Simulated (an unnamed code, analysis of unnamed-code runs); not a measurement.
# Charge state +1 of V_O (F centre) in MgO (Fm-3m)

How does the lattice of MgO (Fm-3m) respond to V_O (F centre) at charge +1, and which states lie at the filling edge? The model is a cell of 64 host atoms with 1 O taken out.

Program: the unnamed code. Level of theory: plane-wave PAW DFT, PBE; relaxation and single points of a defect supercell at fixed charge in a uniform background. Results are calculated unless marked as measured.

### Step 1. Set-up

The cell holds 63 atoms: 32 Mg and 31 O. Cell: a = 8.507 Å, b = 8.507 Å, c = 8.507 Å, α = 90.0°, β = 90.0°, γ = 90.0°. It derives from MgO (space group Fm-3m). Nearest the centre at fractional (0.250, 0.500, 0.500): Mg12 at 2.13 Å, Mg27 at 2.13 Å, Mg28 at 2.13 Å, Mg19 at 2.13 Å, Mg25 at 2.13 Å, Mg56 at 2.13 Å, O14 at 3.01 Å, O8 at 3.01 Å. The cell carries charge +1.

Structure file:

```xyz
63
Lattice="8.5074 0.0000 0.0000 0.0000 8.5074 0.0000 0.0000 0.0000 8.5074" Properties=species:S:1:pos:R:3 pbc="T T T"
Mg    0.0000    0.0000    0.0000
Mg    0.0000    2.1269    2.1269
Mg    2.1269    0.0000    2.1269
Mg    2.1269    2.1269    0.0000
O     0.0000    0.0000    2.1269
O     0.0000    2.1269    0.0000
O     2.1269    0.0000    0.0000
O     2.1269    2.1269    2.1269
Mg    0.0000    0.0000    4.2537
Mg    0.0000    2.1269    6.3806
Mg    2.1269    0.0000    6.3806
Mg    2.1269    2.1269    4.2537
O     0.0000    0.0000    6.3806
O     0.0000    2.1269    4.2537
O     2.1269    0.0000    4.2537
O     2.1269    2.1269    6.3806
Mg    0.0000    4.2537    0.0000
Mg    0.0000    6.3806    2.1269
Mg    2.1269    4.2537    2.1269
Mg    2.1269    6.3806    0.0000
O     0.0000    4.2537    2.1269
O     0.0000    6.3806    0.0000
O     2.1269    4.2537    0.0000
O     2.1269    6.3806    2.1269
Mg    0.0000    4.2537    4.2537
Mg    0.0000    6.3806    6.3806
Mg    2.1269    4.2537    6.3806
Mg    2.1269    6.3806    4.2537
O     0.0000    4.2537    6.3806
O     0.0000    6.3806    4.2537
O     2.1269    6.3806    6.3806
Mg    4.2537    0.0000    0.0000
Mg    4.2537    2.1269    2.1269
Mg    6.3806    0.0000    2.1269
Mg    6.3806    2.1269    0.0000
O     4.2537    0.0000    2.1269
O     4.2537    2.1269    0.0000
O     6.3806    0.0000    0.0000
O     6.3806    2.1269    2.1269
Mg    4.2537    0.0000    4.2537
Mg    4.2537    2.1269    6.3806
Mg    6.3806    0.0000    6.3806
Mg    6.3806    2.1269    4.2537
O     4.2537    0.0000    6.3806
O     4.2537    2.1269    4.2537
O     6.3806    0.0000    4.2537
O     6.3806    2.1269    6.3806
Mg    4.2537    4.2537    0.0000
Mg    4.2537    6.3806    2.1269
Mg    6.3806    4.2537    2.1269
Mg    6.3806    6.3806    0.0000
O     4.2537    4.2537    2.1269
O     4.2537    6.3806    0.0000
O     6.3806    4.2537    0.0000
O     6.3806    6.3806    2.1269
Mg    4.2537    4.2537    4.2537
Mg    4.2537    6.3806    6.3806
Mg    6.3806    4.2537    6.3806
Mg    6.3806    6.3806    4.2537
O     4.2537    4.2537    6.3806
O     4.2537    6.3806    4.2537
O     6.3806    4.2537    4.2537
O     6.3806    6.3806    6.3806
```

Known beforehand: the electronic dielectric constant, 3.24, and the static one, 11.19, from a response run on this crystal (DFPT, PBE) at that run's own cell.

The cell's shortest repeat is 8.5 Å.

The total moment is held at 1 μB.

### Step 2. Relaxation, PBE

Each atom starts 0.05 Å or so off its site in a random direction: a symmetric start keeps its symmetry, and would miss off-centre moves and Jahn–Teller distortions. Forces are taken at the zone centre alone. The cell holds 1 electron fewer than the neutral one, with a uniform background that keeps it neutral on the whole. The electron count is odd, so at least one spin is unpaired; this run locks the moment at 1 μB.

Input file qp1_M1.relax_smeared/input.yaml:

```yaml
crystal:
  lattice:
    - [4.2537018, 0.0, 0.0]
    - [0.0, 4.2537018, 0.0]
    - [0.0, 0.0, 4.2537018]
  atoms:
    - { symbol: Mg, position: [0.0, 0.0, 0.0] }
    - { symbol: Mg, position: [0.0, 0.5, 0.5] }
    - { symbol: Mg, position: [0.5, 0.0, 0.5] }
    - { symbol: Mg, position: [0.5, 0.5, 0.0] }
    - { symbol: O, position: [0.0, 0.0, 0.5] }
    - { symbol: O, position: [0.0, 0.5, 0.0] }
    - { symbol: O, position: [0.5, 0.0, 0.0] }
    - { symbol: O, position: [0.5, 0.5, 0.5] }
  supercell: [2, 2, 2]
  defects: [{ vacancy: 30 }]
total_charge: 1
basis:
  ecutwfc: 420
  xc_grid: 2
hamiltonian:
  xc: pbe
kpoints:
  mp_grid: { grid: [1, 1, 1] }
magnetization:
  spin_polarized: true
  initial_magnetization: 1
  spin_locking: { lock_magnetization: hard }
scf:
  occupations: { method: fermi_dirac, width: 0.01 }
  max_iter: 100
output:
  forces: true
  charged_corrections: { epsilon: 3.24, static_epsilon: 11.19 }
relax:
  f_tol: 0.01
  max_steps: 80
  random_displacement: { amplitude: 0.05, seed: 7 }
checkpoint:
  write: "../qp1_M1.relax_smeared.run"
  compress: false
  write_wavefunctions: true
  write_every: 100000
```

Run with:

```console
> dft run input.yaml --threads 4 --pin off --max-ram 7536MiB --backend cpu --events-out ev --progress --plain --runs-dir out
```

Numbers of over 12 decimals in the logs are rounded to 6 here.

Output:

```text
[... repeated set-up lines and file paths are left out, and long positions are rounded to six places ...]
Engine: dft, x86_64-unknown-linux-gnu
Pseudopotentials: kind: paw
Pseudopotential: Mg, paw, valence charge 10, recommended cutoff 420 eV (normal), Mg.paw
Pseudopotential: O, paw, valence charge 6, recommended cutoff 420 eV (normal), O.paw
Functional definition: PBE
  parameter kappa = 0.804
  parameter beta = 0.066725
  exchange = pbe_x(kappa = kappa, mu = beta*pi^2/3)
  correlation = pbe_c(beta = beta)
Crystal: 63 atoms, lattice volume = 615.731 Å³
Basis set: ecut = 420 eV, 12053 PW (Γ), exchange–correlation on 120×120×120 points (8 copies of the dense FFT grid, shifted against one another)
Bands: 316, of which v1, the nominal top of the filled ones, is band 253 counted from 1 (252 counted from 0)
Symmetry: 1 space group operations
k-points: 1
Non-local potential: Mg, projectors of the file, l = 0: 3, l = 1: 2, l = 2: 1
Non-local potential: O, projectors of the file, l = 0: 2, l = 1: 2, l = 2: 1
PAW form: soft (Blöchl's): semilocal exchange-correlation on the pseudo side does not see the compensation charge
PAW one-centre angular grid: Mg, 110 points (default); XC on 64 Gauss nodes
PAW one-centre angular grid: O, 110 points (default); XC on 64 Gauss nodes
Initial density: superposition of atomic densities (chi_scale 0.1, normalization cell, long waves kept (reshape's long-wave potential 0.36 eV rms))
Starting moments: Σ|m| = 1 μB on 63 of 63 sites
Initial wavefunctions: pseudopotential atomic-orbital guess
Functional: x = pbe(κ = 0.804, μ = 0.219515), c = pbe(β = 0.066725)
SCF iter   1: F=—  HF=-79251.281538 eV  |F-HF|=—  |Δ(HF+E_count)|=         —  Δρ=3.92e-2 (↑3.60e-2 ↓3.92e-2)  dr2=1.87e1  dr2_m=7.23e-2  M=1.000 μB ∫|m|=1.025 μB  β_m=0.30  ethr=3.10e-3  ⟨swp⟩=6.0  Hψ=2700  notcnv=0  defer=14
preconditioner: auto → Resta (q_TF=auto, 2.640 Å⁻¹)  ε∞=3.5  [insulator: Δε(μ)=0.967 eV  Ē_g=15.072 eV  σ=0.010 eV  W_gap=1.00  n_scr=178 (ndim 8)  ℏωp=23.6 eV  f_vac=0.000  D(μ)=0.00/eV (n_scr^D=0)  ε∞_Penn≈3.5]
spin=Collinear: Resta preconditioning applied to the charge; magnetization (m = ρ↑ − ρ↓) channel mixes plain (no charge-response kernel on spin).
SCF iter   2: F=—  HF=-79249.325177 eV  |F-HF|=—  |Δ(HF+E_count)|=    1.96e0  Δρ=2.74e-2 (↑2.52e-2 ↓2.74e-2)  dr2=9.75e0  dr2_m=4.06e-2  M=1.000 μB ∫|m|=1.032 μB  β_m=0.63  ethr=3.10e-3  ⟨swp⟩=2.0  Hψ=737  notcnv=0  defer=118
SCF iter   3: F=—  HF=-79249.323952 eV  |F-HF|=—  |Δ(HF+E_count)|=   1.23e-3  Δρ=4.07e-3 (↑4.03e-3 ↓4.07e-3)  dr2=2.72e-1  dr2_m=8.28e-4  M=1.000 μB ∫|m|=1.060 μB  β_m=0.74  ethr=1.93e-3  ⟨swp⟩=2.5  Hψ=966  notcnv=0  defer=118
SCF iter   4: F=—  HF=-79249.462414 eV  |F-HF|=—  |Δ(HF+E_count)|=   1.38e-1  Δρ=1.67e-3 (↑1.58e-3 ↓1.67e-3)  dr2=5.34e-2  dr2_m=3.97e-5  M=1.000 μB ∫|m|=1.062 μB  β_m=0.67  ethr=5.39e-5  ⟨swp⟩=2.5  Hψ=929  notcnv=0  defer=118
SCF iter   5: F=—  HF=-79249.458536 eV  |F-HF|=—  |Δ(HF+E_count)|=   3.88e-3  Δρ=4.84e-4 (↑4.76e-4 ↓4.84e-4)  dr2=3.01e-3  dr2_m=1.39e-5  M=1.000 μB ∫|m|=1.062 μB  β_m=0.80  ethr=1.06e-5  ⟨swp⟩=2.0  Hψ=768  notcnv=0  defer=118
SCF iter   6: F=—  HF=-79249.462200 eV  |F-HF|=—  |Δ(HF+E_count)|=   3.66e-3  Δρ=1.66e-4 (↑1.64e-4 ↓1.66e-4)  dr2=4.06e-4  dr2_m=3.91e-7  M=1.000 μB ∫|m|=1.061 μB  β_m=0.73  ethr=5.96e-7  ⟨swp⟩=2.0  Hψ=772  notcnv=0  defer=118
SCF iter   7: F=—  HF=-79249.462181 eV  |F-HF|=—  |Δ(HF+E_count)|=   1.90e-5  Δρ=5.24e-5 (↑5.11e-5 ↓5.24e-5)  dr2=4.56e-5  dr2_m=4.31e-8  M=1.000 μB ∫|m|=1.061 μB  β_m=0.68  ethr=8.04e-8  ⟨swp⟩=2.0  Hψ=764  notcnv=0  defer=118
SCF iter   8: F=-79249.462202 eV  HF=-79249.462198 eV  |F-HF|=3.62e-6  |Δ(HF+E_count)|=   1.67e-5  Δρ=1.23e-5 (↑1.23e-5 ↓1.23e-5)  dr2=2.05e-6  dr2_m=7.55e-9  M=1.000 μB ∫|m|=1.061 μB  ethr=4.95e-10  ⟨swp⟩=2.0  Hψ=1908  notcnv=0
SCF 1 converged in 8 iterations: F = -79249.462202 eV  dr2 = 2.05e-6
  greatest PAW one-centre occupation: 1.000 electrons in one spin orbital (limit 2), on the Mg atom at site 32 (counted from 0), in its partial waves of l = 0
relax step   1: F+E_penalty+E_count = -79249.46220175 eV  Δ(F+E_penalty+E_count) = +0.000e0 eV  max|allowed force component| = 2.019e0 eV/Å  Δτ_max = 0.0000 Å  (8 SCF iters, dr2 threshold 2.50e-6 eV, accepted)
[... the SCF cycles and remarks between the steps are left out from here to the last step ...]
relax step   2: F+E_penalty+E_count = -79250.60012617 eV  Δ(F+E_penalty+E_count) = -1.138e0 eV  max|allowed force component| = 5.540e-1 eV/Å  Δτ_max = 0.1221 Å  (6 SCF iters, dr2 threshold 1.00e-4 eV, accepted)
relax step   3: F+E_penalty+E_count = -79250.90378157 eV  Δ(F+E_penalty+E_count) = -3.037e-1 eV  max|allowed force component| = 1.282e-2 eV/Å  Δτ_max = 0.0553 Å  (6 SCF iters, dr2 threshold 1.92e-5 eV, accepted)
relax step   4: F+E_penalty+E_count = -79250.90378356 eV  Δ(F+E_penalty+E_count) = -1.990e-6 eV  max|allowed force component| = 1.278e-2 eV/Å  Δτ_max = 0.0000 Å  (4 SCF iters, accepted)
SCF iter   1: F=—  HF=-79250.904179 eV  |F-HF|=—  |Δ(HF+E_count)|=         —  Δρ=9.98e-5 (↑9.12e-5 ↓9.98e-5)  dr2=1.76e-4  dr2_m=3.68e-7  M=1.000 μB ∫|m|=1.050 μB  β_m=0.30  ethr=3.11e-7  ⟨swp⟩=5.5  Hψ=1486  notcnv=0  defer=118
SCF iter   2: F=—  HF=-79250.904148 eV  |F-HF|=—  |Δ(HF+E_count)|=   3.19e-5  Δρ=7.17e-5 (↑6.57e-5 ↓7.17e-5)  dr2=9.05e-5  dr2_m=1.84e-7  M=1.000 μB ∫|m|=1.050 μB  β_m=0.65  ethr=3.48e-8  ⟨swp⟩=1.0  Hψ=728  notcnv=0  defer=118
SCF iter   3: F=—  HF=-79250.904008 eV  |F-HF|=—  |Δ(HF+E_count)|=   1.39e-4  Δρ=1.22e-5 (↑1.18e-5 ↓1.22e-5)  dr2=2.64e-6  dr2_m=1.10e-9  M=1.000 μB ∫|m|=1.050 μB  β_m=0.59  ethr=1.79e-8  ⟨swp⟩=2.0  Hψ=955  notcnv=0  defer=118
SCF iter   4: F=—  HF=-79250.904008 eV  |F-HF|=—  |Δ(HF+E_count)|=   3.99e-7  Δρ=4.00e-6 (↑3.99e-6 ↓4.00e-6)  dr2=2.37e-7  dr2_m=4.33e-10  M=1.000 μB ∫|m|=1.050 μB  β_m=0.79  ethr=5.23e-10  ⟨swp⟩=2.0  Hψ=763  notcnv=0  defer=118
SCF iter   5: F=-79250.904008 eV  HF=-79250.904008 eV  |F-HF|=1.31e-8  |Δ(HF+E_count)|=   6.53e-8  Δρ=1.18e-6 (↑1.10e-6 ↓1.18e-6)  dr2=2.56e-8  dr2_m=2.79e-11  M=1.000 μB ∫|m|=1.050 μB  ethr=1.98e-11  ⟨swp⟩=3.0  Hψ=1650  notcnv=0
SCF 5 converged in 5 iterations: F = -79250.904008 eV  dr2 = 2.56e-8
relax step   5: F+E_penalty+E_count = -79250.90400797 eV  Δ(F+E_penalty+E_count) = -2.244e-4 eV  max|allowed force component| = 7.070e-4 eV/Å  Δτ_max = 0.0016 Å  (5 SCF iters, accepted)
NSCF: frozen V_eff on 1 k-points
the band table was solved once a step of the walk had ended and its energy, with any forces and stress, was formed, with the checks that follow a solve (2289 applications of the Hamiltonian). They found nothing against the state; [...]
SCF converged after 5 iterations
Magnetization: 1.0000 μB (253.0000 up, 252.0000 down)
Absolute magnetization: 1.0496 μB (∫|ρ↑−ρ↓|, with the PAW one-centre terms)
Spin contamination: 0.0025 ħ² per cell (⟨S²⟩ above its minimum at these occupations)
Per-site moments (μB) at R_I (Å): [(0.000322704, 0.874846), (8.522412638675844e-5, 0.877337), (0.00124693, 0.871397), [... 60 left out ...]
Free energy (F): -79250.904008 eV
Harris-Foulkes:  -79250.904008 eV  (|F-HF|=1.31e-8)
Internal energy: -79250.904008 eV  (E = F + TS)
E sigma→0 (E₀):  -79250.904008 eV
Fermi energy:    10.031109 (↑ 10.977500, ↓ 9.174082) eV
--- Per-component energies (eV) ---
  E_band       = -9615.837677
  E_kinetic    = 7971.959334
  E_local      = -52390.331832  (includes V_loc(G=0)·N_el)
  E_nonlocal   = 4519.148847
  E_hartree    = 18228.428046
  E_xc         = -3276.635173
  E_vxc        = -4198.378127  (∫ρ·V_xc dr)
  E_paw        = -14246.502538  (= ΣΔE_a)
  E_vpaw       = -1975.177663  (= ΣTr[D̂ρ^β])
  E_aug_tail   = 0.076608  (compensation charges beyond the density's cutoff)
  E_ewald      = -40057.047300
  E_smearing   = -0.000000  (= −TS)
  E_closure    = 0.000000  (closes the sum)
  E_deformation_potential = 17.657641  (in the stress; not in F)
  Σ components = -79250.904008   (vs F -79250.904008, Δ=0.00e0)
--- Forces (eV/Å), atoms counted from 1 ---
  atom   1  Mg    -0.00005545     0.00005241     0.00001945
  atom   2  Mg    -0.00010957     0.00000852    -0.00011413
  [... 5 atoms left out ...]
  atom   8  O      0.00015194     0.00026140     0.00035831
  [... 3 atoms left out ...]
  atom  12  Mg    -0.00015303     0.00069536     0.00016647
  [... 1 atom left out ...]
  atom  14  O      0.00019783     0.00014892    -0.00008837
  [... 4 atoms left out ...]
  atom  19  Mg    -0.00011096     0.00006918     0.00063226
  [... 4 atoms left out ...]
  atom  24  O     -0.00002589    -0.00044801     0.00029916
  atom  25  Mg     0.00062902     0.00016049    -0.00004612
  [... 1 atom left out ...]
  atom  27  Mg    -0.00017648     0.00003104    -0.00070664
  atom  28  Mg    -0.00007146    -0.00057082     0.00005787
  [... 2 atoms left out ...]
  atom  31  O      0.00011907    -0.00043885    -0.00046244
  [... 24 atoms left out ...]
  atom  56  Mg    -0.00067247    -0.00005302     0.00016564
  [... 7 atoms left out ...]
  max |Σ_I F_I| component: 2.81e-4 eV/Å
--- Charged-cell corrections in eV (Makov–Payne, q = +1.000 e, ε = 11.190) ---
  F (periodic)     = -79250.904008  (uncorrected; the corrections below are reported, never added to it)
  E_corr1          = +0.214585  (monopole, q²α_M/2εL)
  F Makov-Payne    = -79250.689423  (F + E_corr1; no measured alignment; for a localised charge, not one spread in a band: unchecked)
  no potential alignment in this run, which stands beside a crystal: run the host's input off dft write-host-input, and read the two finished runs by dft place-levels (neither reads a slab, a wire or a sheet, whose cell leaves a vacuum)
--- Band table (eV) ---
  k-point 0 ↑: bands = ["-64.8775", "-64.8762", "-64.8762", "-64.8762", [... 308 left out ...] "19.5078", "19.5078", "19.5078", "19.5520"]
  k-point 0 ↓: bands = ["-64.8679", "-64.8666", "-64.8666", "-64.8665", [... 308 left out ...] "19.6122", "19.6122", "19.6383", "19.6384"]
--- Relaxed structure (5 steps of the walk, 5 accepted, 0 SCFs on fresh bases) ---
  F+E_penalty+E_count = -79250.90400797 eV   max|allowed force component| = 7.070e-4 eV/Å
  atoms:
    - { symbol: Mg, position: [-0.000208, -0.000724, -0.000145] }
    - { symbol: Mg, position: [0.000523, 0.249298, 0.249879] }
    [... 5 atoms left out ...]
    - { symbol: O, position: [0.250498, 0.251982, 0.252560] }
    [... 3 atoms left out ...]
    - { symbol: Mg, position: [0.250502, 0.237232, 0.499852] }
    [... 1 atom left out ...]
    - { symbol: O, position: [0.003208, 0.251984, 0.499856] }
    [... 4 atoms left out ...]
    - { symbol: Mg, position: [0.250500, 0.499274, 0.237811] }
    [... 4 atoms left out ...]
    - { symbol: O, position: [0.250500, 0.746570, 0.252562] }
    - { symbol: Mg, position: [-0.011543, 0.499273, 0.499855] }
    [... 1 atom left out ...]
    - { symbol: Mg, position: [0.250502, 0.499275, 0.761899] }
    - { symbol: Mg, position: [0.250499, 0.761318, 0.499855] }
    [... 2 atoms left out ...]
    - { symbol: O, position: [0.250498, 0.746571, 0.747150] }
    [... 24 atoms left out ...]
    - { symbol: Mg, position: [0.512544, 0.499276, 0.499853] }
    [... 7 atoms left out ...]
```

Run time: 15 s. Hardware: 4 threads of Intel Xeon 6975P-C (Granite Rapids), shared host; peak memory 1.5 GiB.

Relaxation path:

| step | energy less that of the first step (eV) | largest force component (eV/Å) |
| --- | --- | --- |
| 1 | 0.0000 | 2.0195 |
| 2 | -1.1379 | 0.5540 |
| 3 | -1.4416 | 0.0128 |
| 4 | -1.4416 | 0.0128 |
| 5 | -1.4418 | 0.0007 |

The atoms that moved most (Å, from the sites as typed, ahead of the random displacement, the mean shift of all atoms taken out):

| atom | dx | dy | dz | length |
| --- | --- | --- | --- | --- |
| Mg56 | 0.102 | 0.000 | 0.000 | 0.102 |
| Mg27 | 0.000 | 0.000 | 0.102 | 0.102 |
| Mg12 | 0.000 | -0.102 | 0.000 | 0.102 |
| Mg19 | 0.000 | 0.000 | -0.102 | 0.102 |
| Mg28 | 0.000 | 0.102 | 0.000 | 0.102 |
| Mg25 | -0.102 | 0.000 | 0.000 | 0.102 |
| O45 | -0.023 | 0.023 | 0.000 | 0.033 |
| O14 | 0.023 | 0.023 | 0.000 | 0.033 |

The largest force component ends at 0.0007 eV/Å, within the tolerance of 0.01 eV/Å. The energy fell by 1.44 eV, counted from the randomly displaced start.

The atoms nearest to the centre after the run:

| atom | distance (Å) |
| --- | --- |
| Mg28 | 2.223 |
| Mg25 | 2.225 |
| Mg27 | 2.228 |
| Mg19 | 2.231 |
| Mg56 | 2.234 |
| Mg12 | 2.235 |
| O30 | 2.968 |
| O31 | 2.970 |
| O29 | 2.971 |
| O24 | 2.972 |
| O21 | 2.973 |
| O61 | 2.974 |
| O14 | 2.977 |
| O60 | 2.977 |
| O16 | 2.979 |
| O52 | 2.979 |

(Continued in part 2 of 2.)

[Logs are printed without paths, hosts, clocks, repeated set-up lines and the standing remarks that a program may print on its own settings, such as how far it seeks lower states.]

[Hosts, paths, dates, database ids (printed as entryN), source tags and the programs' standing remarks are cut or masked in the printed files.]

[A defect's name tells the site on which it was built; relaxed atoms can leave that site.]

[For some hosts the program warned that the k-mesh of the response run may be too coarse for force constants and the static dielectric constant; such warnings are not shown here.]
